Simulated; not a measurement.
**Magnetic state of CaMn2As2 from several starts**

Wanted: the moments of CaMn2As2 and the energy of each order that was tried.

Main program and level: unnamed code; LDA; plane-wave spin-polarised DFT, collinear, default PAW files, self-consistent single point.

## Step 1: The structure

It takes space group P-3m1 (No. 164, trigonal). Conventional cell: a = 4.000 Å, b = 4.000 Å, c = 6.996 Å, α = 90.00°, β = 90.00°, γ = 120.00°. Nearest to Ca lie 6 As at 2.99 Å. Nearest to Mn lie 4 As at 2.41 to 2.44 Å. As has 4 Mn at 2.41 to 2.44 Å and 3 Ca at 2.99 Å nearest. Farther neighbours are not listed.

## Step 2: Order 1, typed as ferro ++

A self-consistent run from these starting moments shows which magnetic state they lead to.

All moments start parallel, the simplest order.

The input, input.yaml:

```yaml
crystal:
  lattice:
    - [4.0003377127, 0.0, 0.0]
    - [-2.0001688564, 3.4643940829, 0.0]
    - [0.0, 0.0, 6.995535]
  atoms:
    - { symbol: Ca, position: [0.0, 0.0, 0.0] }
    - { symbol: Mn, position: [0.33333333, 0.66666667, 0.615869], spin: 3.5 }
    - { symbol: Mn, position: [0.66666667, 0.33333333, 0.384131], spin: 3.5 }
    - { symbol: As, position: [0.66666667, 0.33333333, 0.729099] }
    - { symbol: As, position: [0.33333333, 0.66666667, 0.270901] }
magnetization:
  spin_polarized: true
kpoints:
  mp_grid: { grid: [10, 10, 6] }
hamiltonian:
  xc: lda
scf:
  occupations: { method: fermi_dirac, width: 0.1 }
  lower_state_search: "off"
checkpoint:
  write: ground.run
  compress: false
  write_wavefunctions: false
  write_every: 100000
```

Command:

```
> dft run input.yaml --threads 4 --pin off --max-ram 8192MiB --backend cpu --events-out ev --progress --plain --runs-dir out
```

Numbers of over 12 decimals in the logs are rounded to 6 here.

The program printed:

```text
Engine: dft, aarch64-unknown-linux-gnu
Pseudopotentials: kind: paw
Pseudopotential: Ca, paw, valence charge 10, recommended cutoff 420 eV (normal), Ca.paw
Pseudopotential: Mn, paw, valence charge 15, recommended cutoff 420 eV (normal), Mn.paw
Pseudopotential: As, paw, valence charge 15, recommended cutoff 420 eV (normal), As.paw
Functional definition: SPW92
  exchange = slater_x
  correlation = pw_c
Crystal: 5 atoms, lattice volume = 96.949 Å³
Basis set: ecut = 420 eV, 1919 PW (Γ)
Bands: 47, of which v1, the nominal top of the filled ones, is band 35 counted from 1 (34 counted from 0)
Symmetry: 12 space group operations
Space group: P-3m1 (ITA 164), of the structure as read, at distance tolerance 4.6e-5 Å
Magnetic group: BNS 164.85 (UNI 1315), of the structure as read, at distance tolerance 4.6e-5 Å
k-points: 72 of 600
Non-local potential: Ca, projectors of the file, l = 0: 3, l = 1: 2, l = 2: 2
Non-local potential: Mn, projectors of the file, l = 0: 3, l = 1: 2, l = 2: 3, l = 3: 1
Non-local potential: As, projectors of the file, l = 0: 2, l = 1: 2, l = 2: 3, l = 3: 1
PAW form: soft (Blöchl's): semilocal exchange-correlation on the pseudo side does not see the compensation charge
PAW frozen core: Ca, regenerated for the run's functional, and the local potential with it (the file was generated under x = pbe(κ = 0.804, μ = 0.219515), c = pbe(β = 0.066725))
PAW frozen core: Mn, regenerated for the run's functional, and the local potential with it (the file was generated under x = pbe(κ = 0.804, μ = 0.219515), c = pbe(β = 0.066725))
PAW frozen core: As, regenerated for the run's functional, and the local potential with it (the file was generated under x = pbe(κ = 0.804, μ = 0.219515), c = pbe(β = 0.066725))
PAW one-centre angular grid: Ca, 110 points (default); XC on 64 Gauss nodes
PAW one-centre angular grid: Mn, 590 points (default); XC on 64 Gauss nodes
PAW one-centre angular grid: As, 590 points (default); XC on 64 Gauss nodes
Initial density: superposition of atomic densities (chi_scale 0.1, normalization cell, long waves kept (reshape's long-wave potential 0.10 eV rms))
Starting moments: Σ|m| = 7 μB on 2 of 5 sites
Initial wavefunctions: pseudopotential atomic-orbital guess
Functional: x = slater, c = lda
SCF iter   1: F=—  HF=-19006.327377 eV  |F-HF|=—  |Δ(HF+E_count)|=         —  Δρ=6.99e-2 (↑3.15e-2 ↓6.99e-2)  dr2=1.07e1  dr2_m=5.99e-1  M=5.209 μB ∫|m|=5.901 μB  β_m=0.30  ethr=3.10e-3  ⟨swp⟩=8.9  Hψ=29544  notcnv=0  defer=1
preconditioner: auto → Kerker (q_TF=auto, 2.584 Å⁻¹)  [metal: Δε(μ)=0.004 eV  Ē_g=6.437 eV  σ=0.100 eV  W_gap=0.01  n_scr=34 (ndim 8)  ℏωp=19.2 eV  f_vac=0.000  D(μ)=4.20/eV (n_scr^D=36)]
spin=Collinear: Kerker preconditioning applied to the charge; magnetization (m = ρ↑ − ρ↓) channel mixes plain (no charge-response kernel on spin).
SCF iter   2: F=—  HF=-19005.026495 eV  |F-HF|=—  |Δ(HF+E_count)|=    1.30e0  Δρ=3.55e-2 (↑3.55e-2 ↓2.27e-2)  dr2=2.62e0  dr2_m=4.56e-1  M=5.633 μB ∫|m|=6.207 μB  β_m=0.30  ethr=3.10e-3  ⟨swp⟩=3.0  Hψ=13509  notcnv=0  defer=216
Mixer restart at iter 2: flushing history
spin-set hold released at iteration 2 (the charge has settled, or the pull on large starting moments outlasts its swing): the magnetisation degrees of freedom join the quasi-Newton model from the next iteration; the mixer history was flushed
SCF iter   3: F=—  HF=-19004.741577 eV  |F-HF|=—  |Δ(HF+E_count)|=   2.85e-1  Δρ=2.47e-2 (↑1.99e-2 ↓2.47e-2)  dr2=1.09e0  dr2_m=3.06e-1  M=5.460 μB ∫|m|=6.043 μB  β_m=0.54  ethr=3.10e-3  ⟨swp⟩=2.4  Hψ=8820  notcnv=0  defer=203
SCF iter   4: F=—  HF=-19004.619086 eV  |F-HF|=—  |Δ(HF+E_count)|=   1.22e-1  Δρ=2.90e-2 (↑2.90e-2 ↓7.34e-3)  dr2=1.21e0  dr2_m=1.64e-1  M=5.252 μB ∫|m|=5.773 μB  β_m=0.54  ethr=1.55e-3  ⟨swp⟩=3.1  Hψ=10336  notcnv=0  defer=202
SCF iter   5: F=—  HF=-19004.484238 eV  |F-HF|=—  |Δ(HF+E_count)|=   1.35e-1  Δρ=5.64e-3 (↑5.64e-3 ↓3.14e-3)  dr2=3.50e-2  dr2_m=1.26e-2  M=4.969 μB ∫|m|=5.492 μB  β_m=0.67  ethr=1.55e-3  ⟨swp⟩=2.9  Hψ=10918  notcnv=0  defer=214
SCF iter   6: F=—  HF=-19004.482722 eV  |F-HF|=—  |Δ(HF+E_count)|=   1.52e-3  Δρ=2.62e-3 (↑2.62e-3 ↓1.36e-3)  dr2=9.90e-3  dr2_m=2.22e-3  M=4.874 μB ∫|m|=5.379 μB  β_m=0.74  ethr=5.01e-5  ⟨swp⟩=2.3  Hψ=10354  notcnv=0  defer=212
SCF iter   7: F=—  HF=-19004.482300 eV  |F-HF|=—  |Δ(HF+E_count)|=   4.22e-4  Δρ=1.23e-3 (↑5.24e-4 ↓1.23e-3)  dr2=3.32e-3  dr2_m=1.97e-4  M=4.826 μB ∫|m|=5.327 μB  β_m=0.87  ethr=1.41e-5  ⟨swp⟩=3.0  Hψ=11821  notcnv=0  defer=212
SCF iter   8: F=—  HF=-19004.482187 eV  |F-HF|=—  |Δ(HF+E_count)|=   1.13e-4  Δρ=5.18e-4 (↑5.18e-4 ↓5.01e-4)  dr2=1.10e-3  dr2_m=2.54e-6  M=4.808 μB ∫|m|=5.305 μB  β_m=0.77  ethr=4.74e-6  ⟨swp⟩=2.0  Hψ=7996  notcnv=0  defer=212
SCF iter   9: F=—  HF=-19004.481968 eV  |F-HF|=—  |Δ(HF+E_count)|=   2.19e-4  Δρ=2.42e-4 (↑2.42e-4 ↓1.35e-4)  dr2=1.41e-4  dr2_m=3.95e-6  M=4.803 μB ∫|m|=5.299 μB  β_m=0.88  ethr=1.57e-6  ⟨swp⟩=2.0  Hψ=10331  notcnv=0  defer=212
SCF iter  10: F=—  HF=-19004.481958 eV  |F-HF|=—  |Δ(HF+E_count)|=   1.03e-5  Δρ=3.22e-5 (↑2.48e-5 ↓3.22e-5)  dr2=4.40e-6  dr2_m=7.82e-8  M=4.800 μB ∫|m|=5.297 μB  β_m=0.94  ethr=2.02e-7  ⟨swp⟩=2.0  Hψ=7549  notcnv=0  defer=212
SCF iter  11: F=—  HF=-19004.481958 eV  |F-HF|=—  |Δ(HF+E_count)|=   1.13e-7  Δρ=1.47e-5 (↑1.47e-5 ↓1.12e-5)  dr2=8.68e-7  dr2_m=8.64e-9  M=4.800 μB ∫|m|=5.297 μB  β_m=0.97  ethr=6.29e-9  ⟨swp⟩=2.3  Hψ=9209  notcnv=0  defer=212
SCF iter  12: F=—  HF=-19004.481958 eV  |F-HF|=—  |Δ(HF+E_count)|=   1.07e-7  Δρ=4.95e-6 (↑4.95e-6 ↓3.95e-6)  dr2=1.74e-7  dr2_m=5.00e-10  M=4.800 μB ∫|m|=5.297 μB  β_m=0.94  ethr=1.24e-9  ⟨swp⟩=2.0  Hψ=7759  notcnv=0  defer=212
SCF iter  13: F=-19004.481958 eV  HF=-19004.481958 eV  |F-HF|=4.78e-8  |Δ(HF+E_count)|=   1.85e-8  Δρ=2.69e-6 (↑2.69e-6 ↓2.66e-6)  dr2=5.26e-8  dr2_m=4.99e-11  M=4.800 μB ∫|m|=5.297 μB  ethr=1.43e-10  ⟨swp⟩=2.0  Hψ=12394  notcnv=0
SCF 1 converged in 13 iterations: F = -19004.481958 eV  dr2 = 5.26e-8
  greatest PAW one-centre occupation: 1.002 electrons in one spin orbital (limit 2), on the Mn atom at site 2 (counted from 0), in its partial waves of l = 1
SCF converged after 13 iterations
Magnetization: 4.8003 μB (37.4002 up, 32.5998 down)
Absolute magnetization: 5.2937 μB (∫|ρ↑−ρ↓|, with the PAW one-centre terms)
Spin contamination: 0.1632 ħ² per cell (⟨S²⟩ above its minimum at these occupations)
Per-site moments (μB) at R_I (Å): [(-0.00563903, 1.232376), (2.307915, 0.995460), (2.307915, 0.995460), (-0.074129, 0.995460), (-0.074129, 0.995460)]
Free energy (F): -19004.481958 eV
Harris-Foulkes:  -19004.481958 eV  (|F-HF|=4.78e-8)
Internal energy: -19004.348262 eV  (E = F + TS)
E sigma→0 (E₀):  -19004.415110 eV
Entropy (-TS):   -0.133696 eV (-26.739 meV/atom)
Fermi energy:    10.876121 eV
--- Per-component energies (eV) ---
  E_band       = -1133.475479
  E_kinetic    = 1098.947299
  E_local      = -9485.919852  (includes V_loc(G=0)·N_el)
  E_nonlocal   = -765.504430
  E_hartree    = 4429.188702
  E_xc         = -519.320521
  E_vxc        = -620.332516  (∫ρ·V_xc dr)
  E_paw        = -6814.051065  (= ΣΔE_a)
  E_vpaw       = -219.059131  (= ΣTr[D̂ρ^β])
  E_aug_tail   = -0.000005  (compensation charges beyond the density's cutoff)
  E_ewald      = -6952.889922
  E_core_change = 5.201532  (= ΣΔE_core)
  E_smearing   = -0.133696  (= −TS)
  E_closure    = -0.000000  (closes the sum)
  Σ components = -19004.481958   (vs F -19004.481958, Δ=0.00e0)
```

It took 11 s on 4 threads of Arm Neoverse V1, shared host; peak memory 0.71 GiB; 40 s of CPU time.

Site moment by atom:

```tsv
atom	site moment (μB)
Ca1	-0.01
Mn2	2.31
Mn3	2.31
As4	-0.07
As5	-0.07
```

The run ends ferromagnetic, with moments up to 2.31 μB.

## Step 3: Run 2 (antiferro +−)

Now an order with opposed moments, at the same cutoff and smearing.

Changes to input.yaml since step 2:

```diff
@@ -8,3 +8,3 @@
     - { symbol: Mn, position: [0.33333333, 0.66666667, 0.615869], spin: 3.5 }
-    - { symbol: Mn, position: [0.66666667, 0.33333333, 0.384131], spin: 3.5 }
+    - { symbol: Mn, position: [0.66666667, 0.33333333, 0.384131], spin: -3.5 }
     - { symbol: As, position: [0.66666667, 0.33333333, 0.729099] }
```

The program printed:

```text
[...]
Crystal: 5 atoms, lattice volume = 96.949 Å³
Basis set: ecut = 420 eV, 1919 PW (Γ)
Bands: 47, of which v1, the nominal top of the filled ones, is band 35 counted from 1 (34 counted from 0)
Symmetry: 6 space group operations
[...]
k-points: 72 of 600 (time reversal used)
[...]
Starting moments: Σ|m| = 7 μB on 2 of 5 sites
Starting magnetic order: antiferromagnet; an inversion exchanges its spin sublattices: spin-degenerate at every k-point
[...]
SCF iter   1: F=—  HF=-19006.540917 eV  |F-HF|=—  |Δ(HF+E_count)|=         —  Δρ=4.69e-2 (↑4.69e-2 ↓4.69e-2)  dr2=9.06e0  dr2_m=1.99e-1  M=0.000 μB ∫|m|=6.309 μB  β_m=0.30  ethr=3.10e-3  ⟨swp⟩=8.1  Hψ=29662  notcnv=0  defer=30
[...]
SCF iter  16: F=-19004.749246 eV  HF=-19004.749246 eV  |F-HF|=8.23e-9  |Δ(HF+E_count)|=   1.56e-8  Δρ=1.08e-6 (↑9.04e-7 ↓1.08e-6)  dr2=8.28e-9  dr2_m=4.79e-11  M=-0.000 μB ∫|m|=6.731 μB  ethr=1.43e-10  ⟨swp⟩=2.0  Hψ=12333  notcnv=0
SCF 1 converged in 16 iterations: F = -19004.749246 eV  dr2 = 8.28e-9
[...]
SCF converged after 16 iterations
Magnetization: -0.0000 μB (35.0000 up, 35.0000 down)
Absolute magnetization: 6.7358 μB (∫|ρ↑−ρ↓|, with the PAW one-centre terms)
[...]
Per-site moments (μB) at R_I (Å): [(1.595978368269588e-8, 1.232376), (2.935356, 0.995460), (-2.935360, 0.995460), (-0.00989771, 0.995460), (0.00989813, 0.995460)]
Free energy (F): -19004.749246 eV
[...]
Internal energy: -19004.646112 eV  (E = F + TS)
E sigma→0 (E₀):  -19004.697679 eV
Entropy (-TS):   -0.103134 eV (-20.627 meV/atom)
Fermi energy:    11.060649 eV
[...]
```

The job ended after 20 s (4 threads; peak memory 0.71 GiB; 81 s of CPU time).

Site moment by atom:

```tsv
atom	site moment (μB)
Ca1	0.00
Mn2	2.94
Mn3	-2.94
As4	-0.01
As5	0.01
```

The run ends antiferromagnetic, with moments up to 2.94 μB, 53.5 meV an atom below the first run in free energy.

## Step 4: Run 3 (antiferro q=(0,1/2,1/2) +−−+)

Wavevectors q are in fractions of the reciprocal vectors of the first cell as typed.

This order needs a doubled cell of 10 atoms.

input.yaml, the sections that differ from step 3:

```yaml
crystal:
  lattice:
    - [4.0003377127, 0.0, 0.0]
    - [-4.0003377128, 6.9287881658, 0.0]
    - [-2.0001688564, 3.4643940829, 6.995535]
  atoms:
    - { symbol: Ca, position: [0.0, 0.0, 0.0] }
    - { symbol: Ca, position: [0.0, 0.5, 0.0] }
    - { symbol: Mn, position: [0.33333333, 0.025398835, 0.615869], spin: 3.5 }
    - { symbol: Mn, position: [0.33333333, 0.525398835, 0.615869], spin: -3.5 }
    - { symbol: Mn, position: [0.66666667, 0.974601165, 0.384131], spin: -3.5 }
    - { symbol: Mn, position: [0.66666667, 0.474601165, 0.384131], spin: 3.5 }
    - { symbol: As, position: [0.66666667, 0.802117165, 0.729099] }
    - { symbol: As, position: [0.66666667, 0.302117165, 0.729099] }
    - { symbol: As, position: [0.33333333, 0.197882835, 0.270901] }
    - { symbol: As, position: [0.33333333, 0.697882835, 0.270901] }
kpoints:
  mp_grid: { grid: [10, 10, 10] }
# magnetization, hamiltonian, scf, checkpoint: as in step 3
```

The program printed:

```text
[...]
Crystal: 10 atoms, lattice volume = 193.899 Å³
Basis set: ecut = 420 eV, 3823 PW (Γ)
Bands: 93, of which v1, the nominal top of the filled ones, is band 70 counted from 1 (69 counted from 0)
Symmetry: 4 space group operations
[...]
k-points: 282 of 1000
[...]
Starting moments: Σ|m| = 14 μB on 4 of 10 sites
[...]
Free energy (F): -38009.228031 eV
[...]
Internal energy: -38008.980957 eV  (E = F + TS)
E sigma→0 (E₀):  -38009.104494 eV
Entropy (-TS):   -0.247074 eV (-24.707 meV/atom)
Fermi energy:    10.936882 eV
[...]
[key lines of the parts left out:]
SCF converged after 13 iterations
Magnetization: 0.0000 μB (70.0000 up, 70.0000 down)
```

Run time: 1.7 min. Hardware: 4 threads; peak memory 4.7 GiB; 6.8 min of CPU time.

Site moment by atom:

```tsv
atom	site moment (μB)
Ca1	0.00
Ca2	0.00
Mn3	2.88
Mn4	-2.88
Mn5	-2.88
Mn6	2.88
As7	0.00
As8	0.00
As9	0.00
As10	0.00
```

The run ends antiferromagnetic, with moments up to 2.88 μB, 26.4 meV an atom below the first run in free energy.

## Step 5: Order 4, typed as antiferro q=(0,1/2,0) +−+−

A self-consistent run from these starting moments shows which magnetic state they lead to.

The cell is doubled to 10 atoms to hold this order.

This run holds the same structure in another cell (c 8.059 → 6.996 Å, α 60.2 → 90.0°, β 104.4 → 90.0°).

input.yaml, the sections that differ from step 4:

```yaml
crystal:
  lattice:
    - [4.0003377127, 0.0, 0.0]
    - [-4.0003377128, 6.9287881658, 0.0]
    - [0.0, 0.0, 6.995535]
  atoms:
    - { symbol: Ca, position: [0.0, 0.0, 0.0] }
    - { symbol: Ca, position: [0.0, 0.5, 0.0] }
    - { symbol: Mn, position: [0.33333333, 0.333333335, 0.615869], spin: 3.5 }
    - { symbol: Mn, position: [0.33333333, 0.833333335, 0.615869], spin: -3.5 }
    - { symbol: Mn, position: [0.66666667, 0.166666665, 0.384131], spin: 3.5 }
    - { symbol: Mn, position: [0.66666667, 0.666666665, 0.384131], spin: -3.5 }
    - { symbol: As, position: [0.66666667, 0.166666665, 0.729099] }
    - { symbol: As, position: [0.66666667, 0.666666665, 0.729099] }
    - { symbol: As, position: [0.33333333, 0.333333335, 0.270901] }
    - { symbol: As, position: [0.33333333, 0.833333335, 0.270901] }
kpoints:
  mp_grid: { grid: [10, 5, 6] }
# magnetization, hamiltonian, scf, checkpoint: as in step 4
```

The program printed:

```text
[...]
Crystal: 10 atoms, lattice volume = 193.899 Å³
Basis set: ecut = 420 eV, 3817 PW (Γ)
Bands: 93, of which v1, the nominal top of the filled ones, is band 70 counted from 1 (69 counted from 0)
Symmetry: 4 space group operations
[...]
k-points: 96 of 300
[...]
Starting moments: Σ|m| = 14 μB on 4 of 10 sites
[...]
Free energy (F): -38008.996645 eV
[...]
Internal energy: -38008.727492 eV  (E = F + TS)
E sigma→0 (E₀):  -38008.862068 eV
Entropy (-TS):   -0.269153 eV (-26.915 meV/atom)
Fermi energy:    10.875505 eV
[...]
[key lines of the parts left out:]
SCF converged after 14 iterations
Magnetization: 0.0000 μB (70.0000 up, 70.0000 down)
```

The job ended after 33 s (4 threads; peak memory 2 GiB).

The run ends antiferromagnetic, with moments up to 2.62 μB, 3.27 meV an atom below the first run in free energy.

## Step 6: The states side by side

Lowest of the starts tried; no proof of the ground state. Ranking, by row:

```tsv
typed order	final state	order kept	energy over the lowest (meV an atom)	energy (meV a magnetic atom)	largest moment (μB)	net moment (μB a cell)	atoms
antiferro +-	antiferromagnetic	yes	0	0	2.935	0	5
antiferro q=(0,1/2,1/2) +--+	antiferromagnetic	yes	27.05	67.61	2.883	0	10
antiferro q=(0,1/2,0) +-+-	antiferromagnetic	yes	50.19	125.5	2.623	0	10
ferro ++	ferromagnetic	yes	53.46	133.6	2.308	4.8	5
```

## Step 7: Against a Heisenberg model

Couplings from a run on the lowest state (constrained moments), the nearest shells, then any above a tenth of the largest J:

```tsv
pair	distance (Å)	mean J (meV)	range within the shell (meV)
Mn–Mn	2.82	-30.0	0
Mn–Mn	4.00	-7.98	0
Mn–Mn	4.90	-0.202	0
Mn–Mn	5.85	-0.777	0
Mn–Mn	6.32	-0.697	0
Mn–Mn	6.93	-0.157	0
Mn–Mn	7.00	-0.0938	0
Mn–Mn	7.09	-1.78	0
```

With E = −Σ J e·e over ordered pairs, summed pair by pair out to 11.66 Å, the orders cost (meV a magnetic atom):

```tsv
typed order	self-consistent	from the couplings
antiferro +-	0.0	0.0
antiferro q=(0,1/2,1/2) +--+	67.6	4.0
antiferro q=(0,1/2,0) +-+-	125.5	61.8
ferro ++	133.6	204.5
```

## Step 8: What came out

```yaml
lowest_state_found: antiferromagnetic (typed antiferro +−)
largest_site_moment_in_that_state: 2.94 μB
net_moment_a_cell_in_that_state: 0 μB
next_state: antiferromagnetic, 67.6 meV a magnetic atom higher
```

**Reading.** Of the runs that finished, the antiferromagnetic state from the start «antiferro +−» lies lowest, with moments up to 2.94 μB, 68 meV a magnetic atom below the next, another antiferromagnetic state. A coupling run on the lowest state with moments reads a negative rotation (-5.0 meV a cell at q = (0.10, 0.20, 0.00) of its cell, a point of a coarse mesh), so another order, collinear or not, may lie lower; for orders in the ranking the self-consistent energies outweigh this reading. The couplings rank the orders as the self-consistent runs do; the largest miss is 70.9 meV, on an order at 134 meV.

**Limits.** The k meshes of the cells are not all equivalent, which blurs small differences. Only free energies at a smearing of 0.1 eV are compared; with states at the Fermi level the differences shift at zero width. Only 4 distinct end states were reached, which is no proof of the ground state: further patterns and wavevectors are not in the ranking. The cell is a computed entry of a database, at its computed volume; whether it is the phase that this substance takes at low temperature was not checked, so the results belong to this structure alone. The program's own search for lower states was off in the run that this rests on.

[Logs and program files are shortened in this print: banners, set-up blocks, solver, clock and traceback lines can be left out without a mark of their own.]

[Logs are printed without paths, hosts, clocks, repeated set-up lines and the standing remarks that a program may print on its own settings, such as how far it seeks lower states.]

[Hosts, paths, dates, database ids (printed as entryN), source tags and the programs' standing remarks are cut or masked in the printed files.]

[Where a cell is said to come from a database of computed structures, the database is the Materials Project.]
